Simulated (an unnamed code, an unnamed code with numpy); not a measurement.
# GaN: pressure against V/V0, fitted and tested on a withheld row

The database entry behind the starting cell differs from later determinations by our own check (about 0.3 % short, ideal inner coordinate), so it need not match the best structure at ambient conditions.

System: GaN, 2 Ga and 2 N in the cell, space group P6_3mc. Cell as run: a = 3.183, b = 3.183, c = 5.184 Å, angles 90.0, 90.0, 120.0°, 4 atoms. From the study “GaN: band edges against volume”.

Method: DFT r2SCAN, scalar-relativistic, plane waves, PAW; PAW set soft_1 (unnamed code). Settings shared by all rows: cutoff 600 eV, 9×9×4 k-mesh. A parabola through the 5 volumes nearest rest with the conduction minimum at Γ gives dE_g/dlnV = -6.98 eV at V/V0 = 1, and the pressures give a bulk modulus of 197 GPa there, so the gap moves by 35 meV/GPa. Semilocal functionals usually give gaps that are too small, and light masses that are too light along with them. Spin–orbit coupling is left out, which can shift and split bands of the heavier elements.

Computed values, one withheld:

| V/V0 | pressure (GPa) |
| --- | --- |
| 0.88 | ? |
| 0.91 | 22.65 |
| 0.94 | 13.87 |
| 0.96 | 8.75 |
| 0.98 | 4.14 |
| 1 | 0.00 |
| 1.02 | -3.72 |
| 1.04 | -7.07 |
| 1.06 | -10.08 |

What pressure should the row at V/V0 = 0.88 hold? Fit a suitable law to the other rows.

**Law.** The bulk modulus is B = −dP/d ln V, and it changes with volume, so the pressure is fitted as a parabola in u = ln(V/0.98). In symbols, P = c0 + c1 u + c2 u², with pressure in GPa.

**Fit.** Least squares on 8 rows gives c0 = 4.1475, c1 = -215.858 and c2 = 448.49.

| V/V0 | u | computed | fit | computed − fit |
| --- | --- | --- | --- | --- |
| 0.91 | -0.074108 | 22.65 | 22.607 | 0.043 |
| 0.94 | -0.041673 | 13.87 | 13.922 | -0.052 |
| 0.96 | -0.020619 | 8.75 | 8.789 | -0.039 |
| 0.98 | 0 | 4.14 | 4.147 | -0.008 |
| 1 | 0.020203 | 0.00 | -0.030 | 0.030 |
| 1.02 | 0.040005 | -3.72 | -3.770 | 0.050 |
| 1.04 | 0.059423 | -7.07 | -7.096 | 0.026 |
| 1.06 | 0.078472 | -10.08 | -10.030 | -0.050 |

At V = 0.98, where u = 0, the slope gives B = −dP/d ln V = 216 GPa. The fit crosses zero pressure at u = 0.02, V = 0.9998.

**Prediction.** At V/V0 = 0.88, u = -0.10763, so the law predicts 32.576 GPa. The computed value is 32.97 GPa, 0.394 above the prediction (1.2 % of it). The row lies beyond the fitted rows, so this is an extrapolation. The miss is 9.9 times the rms residual of the fit, 0.040.

Wall times in the study that this comes from, which may hold more runs than are used here (unnamed code, r2SCAN, GaN, 4 atoms, cutoff 600 eV), all on 4 threads of Intel Xeon at 2.50GHz (Skylake/Cascade Lake), shared host:

| run | k-mesh | dense mesh | runs | wall time |
| --- | --- | --- | --- | --- |
| SCF | 6×6×4 | – | 1 | 7.2 s |
| cell relaxation | 9×9×4 | – | 11 | 23 to 53 s each |
| SCF, dense-mesh levels and bands, from a saved state | 9×9×4 | 18×18×8 | 9 | 21 to 30 s each |
| SCF and states at listed k-points, from a saved state | 9×9×4 | – | 9 | 14 to 17 s each |

Each time is that of one step. Some steps read the files of earlier runs, which need not all be listed here.

[Hosts, paths, dates, database ids (printed as entryN), source tags and the programs' standing remarks are cut or masked in the printed files.]
